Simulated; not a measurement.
# VOF3 (P-42_1m): relaxation for a chemical potential

Aim: the relaxed structure and energy per atom of VOF3 (P-42_1m), a reference for formation energies.

Program: an electronic-structure code. Level of theory: plane-wave PAW DFT, PBEsol; relaxation of a reference phase for chemical potentials; PAW set soft_1. Results are calculated unless marked as measured.

**1. Starting point**

Symmetry: P-42_1m, No. 113, tetragonal system. Conventional cell: a = 8.079 Å, b = 8.079 Å, c = 3.907 Å, α = 90.00°, β = 90.00°, γ = 90.00°. Nearest to V lie 1 O at 1.60 Å and 4 F at 1.73 to 1.97 Å. O has 1 V at 1.60 Å nearest. F has 2 V at 1.97 Å nearest. Nearest to F lie 1 V at 1.73 Å. Farther neighbours and most contacts between anions are not listed.

**2. Reference phase**

Cell and atoms are relaxed together, until forces and stress fall under their thresholds.

The input, pbesol/input.yaml:

```yaml
crystal:
  lattice:
    - [8.0787353, 0.0, 0.0]
    - [0.0, 8.0787353, 0.0]
    - [0.0, 0.0, 3.9066296]
  atoms:
    - { symbol: V, position: [0.86296705, 0.63703295, 0.16920241] }
    - { symbol: V, position: [0.36296705, 0.86296705, 0.83079759] }
    - { symbol: V, position: [0.63703295, 0.13703295, 0.83079759] }
    - { symbol: V, position: [0.13703295, 0.36296705, 0.16920241] }
    - { symbol: O, position: [0.87175365, 0.62824635, 0.76004325] }
    - { symbol: O, position: [0.37175365, 0.87175365, 0.23995675] }
    - { symbol: O, position: [0.62824635, 0.12824635, 0.23995675] }
    - { symbol: O, position: [0.12824635, 0.37175365, 0.76004325] }
    - { symbol: F, position: [0.10122952, 0.60122952, 0.24919057] }
    - { symbol: F, position: [0.65468862, 0.61141164, 0.252386] }
    - { symbol: F, position: [0.38858836, 0.65468862, 0.747614] }
    - { symbol: F, position: [0.88858836, 0.84531138, 0.252386] }
    - { symbol: F, position: [0.15468862, 0.88858836, 0.747614] }
    - { symbol: F, position: [0.60122952, 0.89877048, 0.75080943] }
    - { symbol: F, position: [0.39877048, 0.10122952, 0.75080943] }
    - { symbol: F, position: [0.84531138, 0.11141164, 0.747614] }
    - { symbol: F, position: [0.11141164, 0.15468862, 0.252386] }
    - { symbol: F, position: [0.61141164, 0.34531138, 0.747614] }
    - { symbol: F, position: [0.34531138, 0.38858836, 0.252386] }
    - { symbol: F, position: [0.89877048, 0.39877048, 0.24919057] }
basis:
  ecutwfc: 420
  xc_grid: 2
hamiltonian:
  xc: pbesol
  pseudopotentials: { kind: paw, paw: { folder: soft_1 }, xc_functional: pbe }
kpoints:
  mp_grid: { grid: [4, 4, 7] }
scf:
  occupations: { method: fermi_dirac, width: 0.01 }
  max_iter: 150
output:
  forces: true
  stress: true
relax:
  f_tol: 0.01
  max_steps: 60
  cell: {}
checkpoint:
  write: "../pbesol.run"
  compress: false
  write_wavefunctions: false
  write_every: 100000
```

The run is started by

```sh
dft run input.yaml --threads 4 --pin off --max-ram 7536MiB --backend cpu --events-out ev --progress --plain --runs-dir out
```

Numbers of over 12 decimals in the logs are rounded to 6 here.

The log of the run:

```text
[... repeated set-up lines and file paths are left out, and long positions are rounded to six places ...]
Engine: dft, aarch64-unknown-linux-gnu
Pseudopotentials: kind: paw
Pseudopotential: V, paw, valence charge 13, recommended cutoff 420 eV (normal), soft_1/V.paw
Pseudopotential: O, paw, valence charge 6, recommended cutoff 420 eV (normal), soft_1/O.paw
Pseudopotential: F, paw, valence charge 7, recommended cutoff 420 eV (normal), soft_1/F.paw
Functional definition: PBEsol
  exchange = pbesol_x
  correlation = pbesol_c
Crystal: 20 atoms, lattice volume = 254.970 Å³
Basis set: ecut = 420 eV, 4965 PW (Γ), exchange–correlation on 108×108×54 points (8 copies of the dense FFT grid, shifted against one another)
Bands: 100, of which v1, the nominal top of the filled ones, is band 80 counted from 1 (79 counted from 0)
Symmetry: 8 space group operations
Space group: P-421m (ITA 113), of the structure as read, at distance tolerance 6.3e-5 Å
k-points: 24 of 112 (time reversal used)
Non-local potential: V, projectors of the file, l = 0: 3, l = 1: 2, l = 2: 3, l = 3: 1
Non-local potential: O, projectors of the file, l = 0: 2, l = 1: 2, l = 2: 1
Non-local potential: F, projectors of the file, l = 0: 2, l = 1: 2, l = 2: 1
PAW form: soft (Blöchl's): semilocal exchange-correlation on the pseudo side does not see the compensation charge
PAW frozen core: V, regenerated for the run's functional, and the local potential with it (the file was generated under x = pbe(κ = 0.804, μ = 0.219515), c = pbe(β = 0.066725))
PAW frozen core: O, regenerated for the run's functional, and the local potential with it (the file was generated under x = pbe(κ = 0.804, μ = 0.219515), c = pbe(β = 0.066725))
PAW frozen core: F, regenerated for the run's functional, and the local potential with it (the file was generated under x = pbe(κ = 0.804, μ = 0.219515), c = pbe(β = 0.066725))
PAW one-centre angular grid: V, 590 points (default); XC on 64 Gauss nodes
PAW one-centre angular grid: O, 110 points (default); XC on 64 Gauss nodes
PAW one-centre angular grid: F, 110 points (default); XC on 64 Gauss nodes
Initial density: superposition of atomic densities (chi_scale 0.1, normalization cell, long waves kept (reshape's long-wave potential 0.34 eV rms))
Initial wavefunctions: pseudopotential atomic-orbital guess
Functional: x = pbesol(κ = 0.804, μ = 0.123457), c = pbesol(β = 0.046)
SCF iter   1: F=—  HF=-23447.684462 eV  |F-HF|=—  |Δ(HF+E_count)|=         —  Δρ=4.71e-1  dr2=7.99e2  ethr=3.10e-3  ⟨swp⟩=6.1  Hψ=8141  notcnv=0  defer=59
preconditioner: auto → Resta (q_TF=auto, 2.524 Å⁻¹)  ε∞=9.0  [insulator: Δε(μ)=0.075 eV  Ē_g=9.293 eV  σ=0.010 eV  W_gap=0.95  n_scr=78 (ndim 8)  ℏωp=26.3 eV  f_vac=0.079  D(μ)=0.22/eV (n_scr^D=0)  ε∞_Penn≈9.0]
SCF iter   2: F=—  HF=-23494.289225 eV  |F-HF|=—  |Δ(HF+E_count)|=    4.66e1  Δρ=3.92e-1  dr2=3.04e2  ethr=3.10e-3  ⟨swp⟩=8.6  Hψ=6840  notcnv=0  defer=343
SCF iter   3: F=—  HF=-23417.298593 eV  |F-HF|=—  |Δ(HF+E_count)|=    7.70e1  Δρ=1.85e-1  dr2=7.36e1  ethr=3.10e-3  ⟨swp⟩=5.0  Hψ=6221  notcnv=0  defer=372
SCF iter   4: F=—  HF=-23399.441852 eV  |F-HF|=—  |Δ(HF+E_count)|=    1.79e1  Δρ=2.60e-2  dr2=1.36e0  ethr=3.10e-3  ⟨swp⟩=4.0  Hψ=4968  notcnv=0  defer=384
SCF iter   5: F=—  HF=-23399.635916 eV  |F-HF|=—  |Δ(HF+E_count)|=   1.94e-1  Δρ=3.35e-2  dr2=2.83e0  ethr=8.52e-4  ⟨swp⟩=2.0  Hψ=3984  notcnv=0  defer=384
SCF iter   6: F=—  HF=-23399.295301 eV  |F-HF|=—  |Δ(HF+E_count)|=   3.41e-1  Δρ=6.06e-3  dr2=1.38e-1  ethr=8.52e-4  ⟨swp⟩=2.9  Hψ=3353  notcnv=0  defer=384
SCF iter   7: F=—  HF=-23399.303190 eV  |F-HF|=—  |Δ(HF+E_count)|=   7.89e-3  Δρ=5.07e-3  dr2=1.12e-1  ethr=8.64e-5  ⟨swp⟩=3.0  Hψ=3884  notcnv=0  defer=384
SCF iter   8: F=—  HF=-23399.308998 eV  |F-HF|=—  |Δ(HF+E_count)|=   5.81e-3  Δρ=5.58e-3  dr2=1.21e-1  ethr=6.97e-5  ⟨swp⟩=2.2  Hψ=2119  notcnv=0  defer=384
SCF iter   9: F=—  HF=-23399.297123 eV  |F-HF|=—  |Δ(HF+E_count)|=   1.19e-2  Δρ=2.58e-3  dr2=2.58e-2  ethr=6.97e-5  ⟨swp⟩=2.1  Hψ=3254  notcnv=0  defer=384
SCF iter  10: F=—  HF=-23399.293039 eV  |F-HF|=—  |Δ(HF+E_count)|=   4.08e-3  Δρ=4.74e-4  dr2=8.90e-4  ethr=1.61e-5  ⟨swp⟩=2.9  Hψ=3310  notcnv=0  defer=384
SCF iter  11: F=—  HF=-23399.292930 eV  |F-HF|=—  |Δ(HF+E_count)|=   1.08e-4  Δρ=8.84e-5  dr2=4.08e-5  ethr=5.56e-7  ⟨swp⟩=2.0  Hψ=2785  notcnv=0  defer=384
SCF iter  12: F=—  HF=-23399.292350 eV  |F-HF|=—  |Δ(HF+E_count)|=   5.80e-4  Δρ=6.88e-5  dr2=1.24e-5  ethr=2.55e-8  ⟨swp⟩=2.0  Hψ=3344  notcnv=0  defer=384
SCF iter  13: F=—  HF=-23399.292350 eV  |F-HF|=—  |Δ(HF+E_count)|=   8.99e-8  Δρ=1.28e-5  dr2=5.94e-7  ethr=7.77e-9  ⟨swp⟩=2.0  Hψ=3143  notcnv=0  defer=384
SCF iter  14: F=—  HF=-23399.292351 eV  |F-HF|=—  |Δ(HF+E_count)|=   4.40e-7  Δρ=9.28e-6  dr2=2.31e-7  ethr=3.71e-10  ⟨swp⟩=2.0  Hψ=3648  notcnv=0  defer=384
SCF iter  15: F=-23399.292351 eV  HF=-23399.292351 eV  |F-HF|=4.90e-8  |Δ(HF+E_count)|=   1.28e-8  Δρ=5.83e-6  dr2=7.39e-8  ethr=6.25e-11  ⟨swp⟩=4.1  Hψ=7114  notcnv=0
SCF 1 converged in 15 iterations: F = -23399.292351 eV  dr2 = 7.39e-8
  greatest PAW one-centre occupation: 1.000 electrons in one spin orbital (limit 2), on the V atom at site 2 (counted from 0), in its partial waves of l = 0
relax step   1: F+E_penalty+E_count = -23399.29235073 eV  Δ(F+E_penalty+E_count) = +0.000e0 eV  max|allowed force component| = 7.018e-1 eV/Å  Δτ_max = 0.0000 Å  P = -1.585 GPa  Ω = 254.970 Å³  (15 SCF iters, dr2 threshold 1.00e-7 eV, accepted)
[... the SCF cycles and remarks between the steps are left out from here to the last step ...]
relax step   2: F+E_penalty+E_count = -23399.33992859 eV  Δ(F+E_penalty+E_count) = -4.758e-2 eV  max|allowed force component| = 3.529e-1 eV/Å  Δτ_max = 0.1187 Å  P = -0.889 GPa  Ω = 273.243 Å³  energy of the carried Pulay correction = -6.077e-2 eV  (9 SCF iters, dr2 threshold 2.00e-6 eV, accepted)
relax step   3: F+E_penalty+E_count = -23399.35929011 eV  Δ(F+E_penalty+E_count) = -1.936e-2 eV  max|allowed force component| = 1.349e-1 eV/Å  Δτ_max = 0.0140 Å  P = +0.173 GPa  Ω = 270.229 Å³  energy of the carried Pulay correction = -5.104e-2 eV  (8 SCF iters, dr2 threshold 2.00e-6 eV, accepted)
relax step   4: F+E_penalty+E_count = -23399.36114446 eV  Δ(F+E_penalty+E_count) = -1.854e-3 eV  max|allowed force component| = 7.180e-2 eV/Å  Δτ_max = 0.0055 Å  P = +0.144 GPa  Ω = 270.419 Å³  energy of the carried Pulay correction = -5.166e-2 eV  (6 SCF iters, dr2 threshold 1.14e-6 eV, accepted)
[...]
relax step  19: F+E_penalty+E_count = -23399.48258306 eV  Δ(F+E_penalty+E_count) = +1.311e-2 eV  max|allowed force component| = 6.208e-3 eV/Å  Δτ_max = 0.0237 Å  P = +0.030 GPa  Ω = 304.620 Å³  energy of the carried Pulay correction = -1.557e-2 eV  (10 SCF iters, dr2 threshold 3.84e-8 eV, accepted)
relax step  20: F+E_penalty+E_count = -23399.47762794 eV  Δ(F+E_penalty+E_count) = +4.955e-3 eV  max|allowed force component| = 3.293e-1 eV/Å  Δτ_max = 0.0033 Å  P = +0.289 GPa  Ω = 304.542 Å³  energy of the carried Pulay correction = -1.525e-2 eV  (10 SCF iters, dr2 threshold 7.60e-9 eV, rejected (line search))
relax step  21: F+E_penalty+E_count = -23399.48064472 eV  Δ(F+E_penalty+E_count) = +1.938e-3 eV  max|allowed force component| = 7.197e-3 eV/Å  Δτ_max = 0.0033 Å  P = +0.018 GPa  Ω = 305.215 Å³  energy of the carried Pulay correction = -1.761e-2 eV  (12 SCF iters, accepted)
relax step  22: F+E_penalty+E_count = -23399.47520680 eV  Δ(F+E_penalty+E_count) = +5.438e-3 eV  max|allowed force component| = 1.543e-3 eV/Å  Δτ_max = 0.0071 Å  P = +0.001 GPa  Ω = 306.781 Å³  energy of the carried Pulay correction = -2.317e-2 eV  (12 SCF iters, accepted)
relax step  23: F+E_penalty+E_count = -23399.49981893 eV  Δ(F+E_penalty+E_count) = -2.461e-2 eV  max|allowed force component| = 1.771e-3 eV/Å  Δτ_max = 0.0000 Å  P = +0.028 GPa  Ω = 306.781 Å³  stress off target by 6.14e-2 GPa  SCF on the basis re-selected at this cell (its energy is not comparable with the rows above)  (9 SCF iters)
relax step  24: F+E_penalty+E_count = -23399.48964741 eV  Δ(F+E_penalty+E_count) = +1.017e-2 eV  max|allowed force component| = 4.484e-3 eV/Å  Δτ_max = 0.0172 Å  P = +0.021 GPa  Ω = 310.413 Å³  energy of the carried Pulay correction = -1.109e-2 eV  (12 SCF iters, dr2 threshold 9.43e-9 eV, accepted)
relax step  25: F+E_penalty+E_count = -23399.48671045 eV  Δ(F+E_penalty+E_count) = +2.937e-3 eV  max|allowed force component| = 1.343e-3 eV/Å  Δτ_max = 0.0045 Å  P = +0.002 GPa  Ω = 311.328 Å³  energy of the carried Pulay correction = -1.407e-2 eV  (12 SCF iters, accepted)
iter 1 solved again at ethr=4.43e-7 eV; its pass at ethr=3.10e-3 eV (dr2=7.09e-4 eV) is discarded
SCF iter   1: F=—  HF=-23399.492963 eV  |F-HF|=—  |Δ(HF+E_count)|=         —  Δρ=2.89e-4  dr2=1.33e-5  ethr=4.43e-7  ⟨swp⟩=3.7  Hψ=14611  notcnv=0
SCF iter   2: F=—  HF=-23399.498735 eV  |F-HF|=—  |Δ(HF+E_count)|=   5.77e-3  Δρ=1.46e-4  dr2=8.60e-6  ethr=8.29e-9  ⟨swp⟩=2.0  Hψ=4045  notcnv=0
SCF iter   3: F=—  HF=-23399.500616 eV  |F-HF|=—  |Δ(HF+E_count)|=   1.88e-3  Δρ=8.35e-5  dr2=8.44e-6  ethr=5.38e-9  ⟨swp⟩=2.0  Hψ=3493  notcnv=0
SCF iter   4: F=—  HF=-23399.501105 eV  |F-HF|=—  |Δ(HF+E_count)|=   4.89e-4  Δρ=2.44e-5  dr2=3.69e-7  ethr=5.27e-9  ⟨swp⟩=2.6  Hψ=3549  notcnv=0
SCF iter   5: F=—  HF=-23399.501158 eV  |F-HF|=—  |Δ(HF+E_count)|=   5.34e-5  Δρ=5.47e-6  dr2=4.91e-8  ethr=2.31e-10  ⟨swp⟩=2.0  Hψ=3648  notcnv=0
SCF iter   6: F=—  HF=-23399.501160 eV  |F-HF|=—  |Δ(HF+E_count)|=   1.55e-6  Δρ=1.41e-6  dr2=8.68e-9  ethr=3.07e-11  ⟨swp⟩=2.0  Hψ=3259  notcnv=0
SCF iter   7: F=—  HF=-23399.501160 eV  |F-HF|=—  |Δ(HF+E_count)|=   2.84e-9  Δρ=6.78e-7  dr2=1.53e-9  ethr=5.42e-12  ⟨swp⟩=2.0  Hψ=3250  notcnv=0
SCF iter   8: F=-23399.501160 eV  HF=-23399.501160 eV  |F-HF|=3.09e-10  |Δ(HF+E_count)|=   6.78e-9  Δρ=2.30e-7  dr2=1.82e-10  ethr=1.00e-12  ⟨swp⟩=3.0  Hψ=8838  notcnv=0
SCF 26 converged in 8 iterations: F = -23399.501160 eV  dr2 = 1.82e-10
relax step  26: F+E_penalty+E_count = -23399.50115953 eV  Δ(F+E_penalty+E_count) = -1.445e-2 eV  max|allowed force component| = 1.776e-3 eV/Å  Δτ_max = 0.0000 Å  P = +0.017 GPa  Ω = 311.328 Å³  stress off target by 3.77e-2 GPa  SCF on the basis re-selected at this cell (its energy is not comparable with the rows above)  (8 SCF iters)
basis re-selected at this cell: Δ(F+E_penalty+E_count) = -1.445e-2 eV, ΔP = +0.014 GPa vs the last step (what re-selecting the basis moved, of the pressure what is left beyond the Pulay correction that the steps carried, after the strain that the cell walked [...]
SCF converged after 8 iterations
Free energy (F): -23399.501160 eV
Harris-Foulkes:  -23399.501160 eV  (|F-HF|=3.09e-10)
Internal energy: -23399.501160 eV  (E = F + TS)
E sigma→0 (E₀):  -23399.501160 eV
Fermi energy:    1.024958 eV
--- Per-component energies (eV) ---
  E_band       = -2337.448482
  E_kinetic    = 4189.480397
  E_local      = -20456.825255  (includes V_loc(G=0)·N_el)
  E_nonlocal   = 1571.166235
  E_hartree    = 8162.950217
  E_xc         = -1637.042848
  E_vxc        = -2099.927427  (∫ρ·V_xc dr)
  E_paw        = -7383.324363  (= ΣΔE_a)
  E_vpaw       = -1867.260237  (= ΣTr[D̂ρ^β])
  E_aug_tail   = 0.016823  (compensation charges beyond the density's cutoff)
  E_ewald      = -7847.171546
  E_core_change = 1.249181  (= ΣΔE_core)
  E_smearing   = -0.000000  (= −TS)
  E_closure    = -0.000000  (closes the sum)
  Σ components = -23399.501160   (vs F -23399.501160, Δ=0.00e0)
--- Forces (eV/Å), atoms counted from 1 ---
  atom   1  V     -0.00142023     0.00142023    -0.00177613
  atom   2  V     -0.00142023    -0.00142023     0.00177613
  atom   3  V      0.00142023     0.00142023     0.00177613
  atom   4  V      0.00142023    -0.00142023    -0.00177613
  atom   5  O     -0.00016315     0.00016315     0.00119548
  atom   6  O     -0.00016315    -0.00016315    -0.00119548
  atom   7  O      0.00016315     0.00016315    -0.00119548
  atom   8  O      0.00016315    -0.00016315     0.00119548
  atom   9  F     -0.00027065    -0.00027065     0.00092133
  atom  10  F     -0.00008867    -0.00066428    -0.00019130
  atom  11  F      0.00066428    -0.00008867     0.00019130
  atom  12  F      0.00066428     0.00008867    -0.00019130
  atom  13  F     -0.00008867     0.00066428     0.00019130
  atom  14  F     -0.00027065     0.00027065    -0.00092133
  atom  15  F      0.00027065    -0.00027065    -0.00092133
  atom  16  F      0.00008867    -0.00066428     0.00019130
  atom  17  F     -0.00066428    -0.00008867    -0.00019130
  atom  18  F     -0.00066428     0.00008867     0.00019130
  atom  19  F      0.00008867     0.00066428    -0.00019130
  atom  20  F      0.00027065     0.00027065     0.00092133
  max |Σ_I F_I| component: 7.59e-19 eV/Å
--- Stress (GPa, compression-positive) ---
        0.037651       0.000000      -0.000000
        0.000000       0.037651      -0.000000
       -0.000000      -0.000000      -0.025595
  P = ⅓ Tr σ = 0.0166 GPa (0.166 kbar)
--- Relaxed structure (21 steps of the walk, 19 accepted, 5 SCFs on fresh bases) ---
  F+E_penalty+E_count = -23399.50115953 eV   max|allowed force component| = 1.776e-3 eV/Å   (the final SCF, on the basis selected at the relaxed cell)
  cell:  # Å, volume = 311.3285 Å³
    - [8.865047, 0, 0.0]
    - [0, 8.865047, 0]
    - [0.0, 0, 3.961474]
  atoms:
    - { symbol: V, position: [0.876063, 0.623937, 0.152224] }
    - { symbol: V, position: [0.376063, 0.876063, 0.847776] }
    - { symbol: V, position: [0.623937, 0.123937, 0.847776] }
    - { symbol: V, position: [0.123937, 0.376063, 0.152224] }
    - { symbol: O, position: [0.882396, 0.617604, 0.753030] }
    - { symbol: O, position: [0.382396, 0.882396, 0.246970] }
    - { symbol: O, position: [0.617604, 0.117604, 0.246970] }
    - { symbol: O, position: [0.117604, 0.382396, 0.753030] }
    - { symbol: F, position: [0.091839, 0.591839, 0.234112] }
    - { symbol: F, position: [0.688226, 0.598613, 0.239523] }
    - { symbol: F, position: [0.401387, 0.688226, 0.760477] }
    - { symbol: F, position: [0.901387, 0.811774, 0.239523] }
    - { symbol: F, position: [0.188226, 0.901387, 0.760477] }
    - { symbol: F, position: [0.591839, 0.908161, 0.765888] }
    - { symbol: F, position: [0.408161, 0.091839, 0.765888] }
    - { symbol: F, position: [0.811774, 0.098613, 0.760477] }
    - { symbol: F, position: [0.098613, 0.188226, 0.239523] }
    - { symbol: F, position: [0.598613, 0.311774, 0.760477] }
    - { symbol: F, position: [0.311774, 0.401387, 0.239523] }
    - { symbol: F, position: [0.908161, 0.408161, 0.234112] }
```

It took 9.6 min on 4 threads of Arm Neoverse V1, shared host; peak memory 1.3 GiB.

Step by step (22 of 26):

| step | energy less that of the first step (eV) | largest force component (eV/Å) | pressure (GPa) | volume (Å³) |
| --- | --- | --- | --- | --- |
| 1 | 0.0000 | 0.7018 | -1.58 | 254.97 |
| 2 | -0.0476 | 0.3529 | -0.89 | 273.24 |
| 3 | -0.0669 | 0.1349 | 0.17 | 270.23 |
| 5 | -0.0682 | 0.0168 | 0.03 | 271.35 |
| 6 | -0.0676 | 0.0032 | 0.00 | 271.58 |
| 7 | -0.1507 | 0.0032 | 0.54 | 271.58 |
| 8 | -0.1455 | 0.0162 | 0.24 | 278.71 |
| 9 | -0.1050 | 0.3077 | 0.98 | 286.40 |
| 11 | -0.1134 | 0.1435 | 0.26 | 287.98 |
| 12 | -0.1153 | 0.0029 | -0.01 | 287.80 |
| 13 | -0.1904 | 0.0047 | 0.18 | 287.80 |
| 14 | -0.1821 | 0.0449 | -0.10 | 291.69 |
| 15 | -0.1646 | 0.0192 | 0.08 | 297.50 |
| 16 | -0.1579 | 0.0131 | 0.08 | 299.20 |
| 18 | -0.2033 | 0.0025 | 0.07 | 299.72 |
| 19 | -0.1902 | 0.0062 | 0.03 | 304.62 |
| 20 | -0.1853 | 0.3292 | 0.29 | 304.54 |
| 21 | -0.1883 | 0.0072 | 0.02 | 305.22 |
| 22 | -0.1829 | 0.0015 | 0.00 | 306.78 |
| 24 | -0.1973 | 0.0045 | 0.02 | 310.41 |
| 25 | -0.1944 | 0.0013 | 0.00 | 311.33 |
| 26* | -0.2088 | 0.0018 | 0.02 | 311.33 |

Relaxation steps marked * repeat the geometry before them on a plane-wave basis chosen anew for their cell, so energy and pressure can jump there. Other such steps can lie between the rows shown. The log counts 5 steps on a newly chosen plane-wave basis, not all of them marked here; energy and pressure can jump at such steps. Relaxation steps 9, 20 were tried and not accepted.

Forces are held to the 8 operations that the run works with; a distortion that breaks them can't arise in this run.

| conventional cell, symmetrised | before | after | change |
| --- | --- | --- | --- |
| a (Å) | 8.079 | 8.865 | +9.7 % |
| b (Å) | 8.079 | 8.865 | +9.7 % |
| c (Å) | 3.907 | 3.961 | +1.4 % |
| volume (Å³/atom) | 12.75 | 15.57 | +22.1 % |

The atoms that moved most (Å, as changes of fractional coordinates times the final cell):

```csv
atom,dx,dy,dz,length
F13,0.297,0.113,0.051,0.322
F10,0.297,-0.113,-0.051,0.322
F12,0.113,-0.297,-0.051,0.322
F17,-0.113,0.297,-0.051,0.322
F16,-0.297,-0.113,0.051,0.322
F18,-0.113,-0.297,0.051,0.322
F11,0.113,0.297,0.051,0.322
F19,-0.297,0.113,-0.051,0.322
```

The relaxed structure:

```xyz
20
Lattice="8.8650 0.0000 0.0000 0.0000 8.8650 0.0000 0.0000 0.0000 3.9615" Properties=species:S:1:pos:R:3 pbc="T T T"
V     7.7663    5.5312    0.6030
V     3.3338    7.7663    3.3584
V     5.5312    1.0987    3.3584
V     1.0987    3.3338    0.6030
O     7.8225    5.4751    2.9831
O     3.3900    7.8225    0.9784
O     5.4751    1.0426    0.9784
O     1.0426    3.3900    2.9831
F     0.8142    5.2467    0.9274
F     6.1012    5.3067    0.9489
F     3.5583    6.1012    3.0126
F     7.9908    7.1964    0.9489
F     1.6686    7.9908    3.0126
F     5.2467    8.0509    3.0340
F     3.6184    0.8142    3.0340
F     7.1964    0.8742    3.0126
F     0.8742    1.6686    0.9489
F     5.3067    2.7639    3.0126
F     2.7639    3.5583    0.9489
F     8.0509    3.6184    0.9274
```

Numbers from this step:

| Property | Result |
| --- | --- |
| energy per atom on the program's zero | -1169.9751 eV |

The relaxation ends with a largest force component of 0.0018 eV/Å and a pressure of 0.02 GPa.

**3. Summary of results**

```json
{
  "formation energy from V (bcc), O (O2 molecule) and F (F2 molecule)": "-2.668 eV/atom",
  "volume per atom, start and end": "12.75 and 15.57 Å³",
  "cell vectors at the end, lengths": "8.865, 8.865, 3.961 Å"
}
```

The cell grew by 22.1 % in volume. From the first step to the last the energy fell by 0.209 eV, across changes of basis, and the largest move was 0.32 Å (F13 and 7 other atoms alike). The energy per atom is on the program's own zero and has a meaning only in differences between runs alike. The volume grew by more than 8 %, as that of layered and molecular crystals does without a dispersion term.

[Logs are printed without paths, hosts, clocks, repeated set-up lines and the standing remarks that a program may print on its own settings, such as how far it seeks lower states.]

[Elemental Th, Pa, Ac and Ra were run at their measured lattice, without relaxation.]

[Hosts, paths, dates, database ids (printed as entryN), source tags and the programs' standing remarks are cut or masked in the printed files.]
